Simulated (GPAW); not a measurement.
# Cu K ELNES/XANES of Cu2GeS3 (Cc) from DFT

What does one-electron theory with a core hole give for the Cu K edge of Cu2GeS3 (Cc)?

Program: GPAW 26.7.0. Level of theory: X-ray absorption from dipole matrix elements to empty bands, plane-wave PAW LDA. Results are calculated unless marked as measured.

## Step 1: The starting structure

It takes space group Cc (No. 9, monoclinic). The conventional cell has a = 6.418 Å, b = 11.203 Å, c = 6.440 Å, α = 90.00°, β = 109.07°, γ = 90.00°. Nearest to Ge lie 4 S at 2.21 to 2.35 Å. Cu has 4 S at 2.27 to 2.30 Å nearest. Nearest to Cu lie 4 S at 2.28 to 2.31 Å. S has 2 Cu at 2.30 to 2.31 Å and 2 Ge at 2.32 to 2.35 Å nearest. S has 1 Ge at 2.21 Å and 3 Cu at 2.27 to 2.28 Å nearest. S has 1 Ge at 2.21 Å and 3 Cu at 2.27 to 2.28 Å nearest. Farther neighbours and most contacts between anions are not listed.

## Step 2: The field without a hole

The ground state comes first: it tells whether the system has a gap, which decides how the excited electron is treated.

scf.py reads:

```python
import numpy as np
from ase import Atoms
from ase.parallel import parprint, paropen
from gpaw import GPAW, PW, FermiDirac, Mixer, MixerDif, setup_paths
from gpaw.test import gen
setup_paths.insert(0, '.')
gen('Cu', name='nch1s', xcname='LDA', corehole=(1, 0, 0), write_xml=True)
from gpaw.mpi import world
world.barrier()

atoms = Atoms('Ge2Cu4S6',
    cell=[[3.20889005, -5.60146578, 0],
     [3.20889005, 5.60146578, 0],
     [-2.10433514, 0, 6.08623479]],
    scaled_positions=[[0.72358907, 0.54871882, 0.37919192],
     [0.54871882, 0.72358907, 0.87919192],
     [0.37284027, 0.86894835, 0.36024284],
     [0.03059565, 0.20058297, 0.36002952],
     [0.86894835, 0.37284027, 0.86024284],
     [0.20058297, 0.03059565, 0.86002952],
     [0.41344061, 0.57796992, 0.4935472],
     [0.57796992, 0.41344061, 0.9935472],
     [0.91580379, 0.08466488, 0.98477142],
     [0.08466488, 0.91580379, 0.48477142],
     [0.25028768, 0.74456001, 0.9872171],
     [0.74456001, 0.25028768, 0.4872171]],
    pbc=True)
atoms.calc = calc = GPAW(legacy_gpaw=True, mode=PW(430, force_complex_dtype=True), xc='LDA', setups={2: 'nch1s'},
    kpts={'size': (3, 3, 3), 'gamma': True}, occupations=FermiDirac(0.05),
    charge=0, mixer=Mixer(0.1, 5, 50), maxiter=150,
    convergence={'density': 0.0001, 'eigenstates': 1e-6}, txt='scf.txt')
energy = atoms.get_potential_energy() + calc.get_reference_energy()
ef = calc.get_fermi_level()
out = dict(energy=energy, fermi=ef, forces=atoms.get_forces().tolist())
parprint(f'all-electron energy {energy:.4f} eV, Fermi level {ef:.4f} eV')
ev = np.array([[calc.get_eigenvalues(k, s) for k in range(len(calc.get_ibz_k_points()))] for s in range(calc.get_number_of_spins())])
out['homo'], out['lumo'], out['counts'] = ev[ev < ef].max(), ev[ev > ef].min(), sorted(set((ev < ef).sum((0, 2)).tolist()))
out['filled'] = (ev[:, 0] < ef).sum(1).tolist()
import json
with paropen('out.json', 'w') as f:
    json.dump(out, f)
```

On the command line:

```bash
> OMP_NUM_THREADS=1 mpirun -n 4 gpaw python scf.py
```

Numbers of over 12 decimals in the logs are rounded to 6 here.

The program printed:

```text
Input parameters:
  convergence: {density: 0.0001,
                eigenstates: 1e-06}
  kpts: {gamma: True,
         size: (3, 3, 3)}
  maxiter: 150
  mixer: {backend: pulay,
          beta: 0.1,
          method: separate,
          nmaxold: 5,
          weight: 50}
  mode: {ecut: 430.0,
         force_complex_dtype: True,
         name: pw}
  occupations: {fixmagmom: False,
                name: fermi-dirac,
                width: 0.05}
  setups: {2: nch1s}

Initialize ...

[... PAW data sets ...]

Reference energy: -358787.527284  # eV

Spin-paired calculation

[... convergence settings ...]
Symmetries present (total): 1
  [... symmetry matrices ...]

27 k-points: 3 x 3 x 3 Monkhorst-Pack grid
14 k-points in the irreducible part of the Brillouin zone
       k-points in crystal coordinates                weights
   0:     0.00000000    0.00000000    0.00000000          1/27
   1:     0.00000000    0.00000000    0.33333333          2/27
   2:     0.00000000    0.33333333   -0.33333333          2/27
   3:     0.00000000    0.33333333    0.00000000          2/27
   4:     0.00000000    0.33333333    0.33333333          2/27
   5:     0.33333333   -0.33333333   -0.33333333          2/27
   6:     0.33333333   -0.33333333    0.00000000          2/27
   7:     0.33333333   -0.33333333    0.33333333          2/27
   8:     0.33333333    0.00000000   -0.33333333          2/27
   9:     0.33333333    0.00000000    0.00000000          2/27
          ...
  13:     0.33333333    0.33333333    0.33333333          2/27

Wave functions: Plane wave expansion
  Cutoff energy: 430.000 eV
  Number of coefficients (min, max): 4403, 4452
  Pulay-stress correction: 0.000000 eV/Ang^3 (de/decut=0.000000)
  Using FFTW library
  Wavefunction extrapolation:
    Improved wavefunction reuse through dual PAW basis

Occupation numbers: Fermi-Dirac:
  width: 0.0500  # eV

Eigensolver
   Davidson(niter=2)

Densities:
  Coarse grid: 32*32*32 grid
  Fine grid: 64*64*64 grid
  Total Charge: 0.000000

Density mixing:
  Method: separate
  Backend: pulay
  Linear mixing parameter: 0.1
  old densities: 5
  Width of damping distribution: 1.1
  Damping of long wavelength oscillations: 50

[... Hamiltonian set-up ...]
Number of atoms: 12
Number of atomic orbitals: 68
Number of bands in calculation: 57
Number of valence electrons: 88
Bands to converge: occupied

... initialized

Initializing position-dependent things.

Density initialized from atomic densities
Creating initial wave functions:
  57 bands from LCAO basis set

                 S

               S   Ge
         Cu          S
             S   Cu
                   S  Cu
             Cu
                S   Ge

Atomic positions and initial magnetic moments

Positions:
   0 Ge     3.284749   -0.979530    2.307851    ( 0.0000,  0.0000,  0.0000)
   1 Ge     2.232582    0.979530    5.350968    ( 0.0000,  0.0000,  0.0000)
   2 Cu     3.226691    2.778932    2.192523    ( 0.0000,  0.0000,  0.0000)
   3 Cu    -0.015796    0.952178    2.191224    ( 0.0000,  0.0000,  0.0000)
   4 Cu     2.174524   -2.778932    5.235640    ( 0.0000,  0.0000,  0.0000)
   5 Cu    -1.067964   -0.952178    5.234342    ( 0.0000,  0.0000,  0.0000)
   6 S      2.142739    0.921605    3.003844    ( 0.0000,  0.0000,  0.0000)
   7 S      1.090571   -0.921605    6.046962    ( 0.0000,  0.0000,  0.0000)
   8 S      1.138105   -4.655596    5.993550    ( 0.0000,  0.0000,  0.0000)
   9 S      2.190272    4.655596    2.950433    ( 0.0000,  0.0000,  0.0000)
  10 S      1.114921    2.768650    6.008435    ( 0.0000,  0.0000,  0.0000)
  11 S      2.167089   -2.768650    2.965318    ( 0.0000,  0.0000,  0.0000)

Unit cell:
           periodic     x           y           z      points  spacing
  1. axis:    yes    3.208890   -5.601466    0.000000    32     0.1667
  2. axis:    yes    3.208890    5.601466    0.000000    32     0.1667
  3. axis:    yes   -2.104335    0.000000    6.086235    32     0.1902

  Lengths:   6.455493   6.455493   6.439758
  Angles:   99.348069  99.348069 120.386131

Effective grid spacing dv^(1/3) = 0.1883

iter:   1   -64.196330
iter:   2   -62.506127   -0.83  -1.23
iter:   3   -61.531831   -1.19  -1.26
iter:   4   -61.278475   -2.10  -1.37
iter:   5   -61.134126   -2.15  -1.51
iter:   6   -61.126503   -2.03  -1.78
iter:   7   -61.076529   -2.30  -2.11
iter:   8   -61.065819   -3.11  -2.46
iter:   9   -61.063258c  -4.06  -2.70
iter:  10   -61.063152c  -4.72  -3.13
iter:  11   -61.063096c  -5.72  -3.21
iter:  12   -61.063054c  -5.43  -3.31
iter:  13   -61.063049c  -6.08c -3.47
iter:  14   -61.063040c  -6.49c -3.53
iter:  15   -61.063046c  -6.34c -3.88
iter:  16   -61.063045c  -6.88c -4.15c

Converged after 16 iterations.

Dipole moment: (-8.889586, -0.000000, 22.186631) |e|*Ang

Energy contributions relative to reference atoms: (reference = -358787.527284)

Kinetic:        +24.363164
Potential:      -29.185724
External:        +0.000000
XC:             -56.811943
Entropy (-ST):   -0.005415
Local:           +0.574165
SIC:             +0.000000
--------------------------
Free energy:    -61.065753
Extrapolated:   -61.063045

Showing only first 2 kpts
 Kpt  Band  Eigenvalues  Occupancy
  0    42      5.71375    1.92602
  0    43      5.76796    1.79602
  0    44      5.93891    0.44757
  0    45      6.67532    0.00000

  1    42      5.45166    1.99959
  1    43      5.51291    1.99862
  1    44      6.66263    0.00000
  1    45      6.73703    0.00000

Fermi level: 5.87672

Gap: 0.171 eV
Transition (v -> c):
  (s=0, k=0, n=43, [0.00, 0.00, 0.00]) -> (s=0, k=0, n=44, [0.00, 0.00, 0.00])
No difference between direct/indirect transitions

Forces in eV/Ang:
  0 Ge   -0.04945    0.08328   -0.06628
  1 Ge   -0.04945   -0.08328   -0.06628
  2 Cu    0.01329   -0.00428    0.00141
  3 Cu   -0.01120   -0.01534    0.00335
  4 Cu    0.01329    0.00428    0.00141
  5 Cu   -0.01120    0.01534    0.00335
  6 S    -0.11407    0.21442   -0.17047
  7 S    -0.11407   -0.21442   -0.17047
  8 S     0.34092   -0.00180    0.12164
  9 S     0.34092    0.00180    0.12164
 10 S    -0.17890    0.31246    0.11268
 11 S    -0.17890   -0.31246    0.11268
Scalar-relativistic atomic LDA calculation for Cu (Copper, Z=29)
Core hole in 1s state (1s occupation: 2.0)
600 radial gridpoints.
|------------------------------------------------|
|------------------------------------------------|
[... the atom generator's iteration count ...]

Energy contributions:
-------------------------
Kinetic:    +1675.285700
XC:           -64.895881
Potential:  -3262.312180
-------------------------
Total:      -1651.922361

state      eigenvalue         ekin         rmax
-----------------------------------------------
1s^2.0 :  -324.467727   418.664247        0.034
2s^2.0 :   -38.956231    78.634526        0.197
2p^6.0 :   -33.679353    76.825479        0.158
3s^2.0 :    -4.193271    17.288793        0.614
3p^6.0 :    -2.647366    15.189343        0.619
3d^10.0:    -0.195673     9.285239        0.600
4s^1.0 :    -0.178486     1.169252        2.257
4p^0.0 :    -0.028757     0.396770        3.504
-----------------------------------------------
(units: Bohr and Hartree)

Generating PAW setup
Kinetic energy of the core from tauc = 1596.294566
Cutoffs:
rc(s)=2.200
rc(p)=2.200
rc(d)=2.000
rc(vbar)=1.800
rc(comp)=2.000
rc(nct)=2.200

Kinetic energy of the core states: 1581.264061
Charge: 0.0
Core electrons: 18.0
Valence electrons: 11.0
Pseudo-core charge: 0.387458
Shape function alpha=2.500
Pseudo-electron charge 4.216968
state    eigenvalue         norm
--------------------------------
4s(1) :    -0.178486     1.057125
*s    :     0.821514
4p(0) :    -0.028757     1.001617
*p    :     0.971243
3d(10):    -0.195673     0.277238
*d    :     0.804327
--------------------------------

Diagonalizing with gridspacing h=0.050

state   all-electron     PAW
-------------------------------
4s:      -0.178486    -0.178572
4p:      -0.028757    -0.028678
3d:      -0.195673    -0.196155
*f:                    0.071609
-------------------------------
all-electron energy -358848.5903 eV, Fermi level 5.8767 eV
```

Wall time 14 s (4 MPI ranks of AMD EPYC 9R45 (Zen 5), shared host); peak memory 0.27 GiB; 53 s of CPU time.

The mesh shows a gap of only 0.17 eV, so the system is treated as a metal and the core electron is put at the Fermi level (neutral cell).

## Step 3: Cell without a hole, the energy reference

The photon energy needs a difference of total energies, so the cell and mesh of the coming hole run are first run without a hole.

This run holds the same structure in another cell (a 6.455 → 6.418 Å, b 6.455 → 6.440 Å, c 6.440 → 6.455 Å, β 99.3 → 60.2°, γ 120.4 → 109.1°).

scf.py reads:

```python
import numpy as np
from ase import Atoms
from ase.parallel import parprint, paropen
from gpaw import GPAW, PW, FermiDirac, Mixer, MixerDif, setup_paths
from gpaw.test import gen
setup_paths.insert(0, '.')
gen('Cu', name='nch1s', xcname='LDA', corehole=(1, 0, 0), write_xml=True)
from gpaw.mpi import world
world.barrier()

atoms = Atoms('Ge2Cu4S6',
    cell=[[6.4177801, 0, 0],
     [-2.10433514, 0, 6.08623479],
     [3.20889005, -5.60146578, 0]],
    scaled_positions=[[0.54871882, 0.37919192, 0.17487025],
     [0.72358907, 0.87919192, 0.82512975],
     [0.86894835, 0.36024284, 0.50389192],
     [0.20058297, 0.36002952, 0.83001268],
     [0.37284027, 0.86024284, 0.49610808],
     [0.03059565, 0.86002952, 0.16998732],
     [0.57796992, 0.4935472, 0.83547069],
     [0.41344061, 0.9935472, 0.16452931],
     [0.08466488, 0.98477142, 0.83113891],
     [0.91580379, 0.48477142, 0.16886109],
     [0.74456001, 0.9872171, 0.50572767],
     [0.25028768, 0.4872171, 0.49427233]],
    pbc=True)
atoms.calc = calc = GPAW(legacy_gpaw=True, mode=PW(430, force_complex_dtype=True), xc='LDA', setups={2: 'nch1s'},
    kpts={'size': (3, 3, 3), 'gamma': True}, occupations=FermiDirac(0.1),
    charge=0, mixer=Mixer(0.1, 5, 50), maxiter=150,
    convergence={'density': 0.0001, 'eigenstates': 1e-6}, txt='scf.txt')
energy = atoms.get_potential_energy() + calc.get_reference_energy()
ef = calc.get_fermi_level()
out = dict(energy=energy, fermi=ef, forces=atoms.get_forces().tolist())
parprint(f'all-electron energy {energy:.4f} eV, Fermi level {ef:.4f} eV')
ev = np.array([[calc.get_eigenvalues(k, s) for k in range(len(calc.get_ibz_k_points()))] for s in range(calc.get_number_of_spins())])
out['homo'], out['lumo'], out['counts'] = ev[ev < ef].max(), ev[ev > ef].min(), sorted(set((ev < ef).sum((0, 2)).tolist()))
out['filled'] = (ev[:, 0] < ef).sum(1).tolist()
import json
with paropen('out.json', 'w') as f:
    json.dump(out, f)
```

The program printed:

```text
Input parameters:
  convergence: {density: 0.0001,
                eigenstates: 1e-06}
  kpts: {gamma: True,
         size: (3, 3, 3)}
  maxiter: 150
  mixer: {backend: pulay,
          beta: 0.1,
          method: separate,
          nmaxold: 5,
          weight: 50}
  mode: {ecut: 430.0,
         force_complex_dtype: True,
         name: pw}
  occupations: {fixmagmom: False,
                name: fermi-dirac,
[...]
*s    :     0.821514
4p(0) :    -0.028757     1.001617
*p    :     0.971243
3d(10):    -0.195673     0.277238
*d    :     0.804327
--------------------------------

Diagonalizing with gridspacing h=0.050

state   all-electron     PAW
-------------------------------
4s:      -0.178486    -0.178572
4p:      -0.028757    -0.028678
3d:      -0.195673    -0.196155
*f:                    0.071609
-------------------------------
all-electron energy -358848.5887 eV, Fermi level 5.9478 eV
[key lines of the parts left out:]
Converged after 16 iterations.
Dipole moment: (-8.889579, 0.000000, 22.185208) |e|*Ang
Free energy:    -61.075049
Fermi level: 5.94779
```

Elapsed: 13 s, on 4 MPI ranks; peak memory 0.28 GiB.

Reference energy: -358848.589 eV with the cores included.

(Part 1 of 3 ends here.)

[Banner, clock and machine lines of the logs are left out without a mark of their own.]

[Logs are printed without paths, hosts, clocks, repeated set-up lines and the standing remarks that a program may print on its own settings, such as how far it seeks lower states.]

[Hosts, paths, dates, database ids (printed as entryN), source tags and the programs' standing remarks are cut or masked in the printed files.]

[Lists of maxima count a maximum above −3 eV only where it reaches 4 % of the highest in the window and stands out from its surroundings by 2 % of it (1.5 % where it reaches 55 %); shoulders and weaker maxima are passed over, and of the rest the first, up to two pre-edge ones and the few strongest are named.]
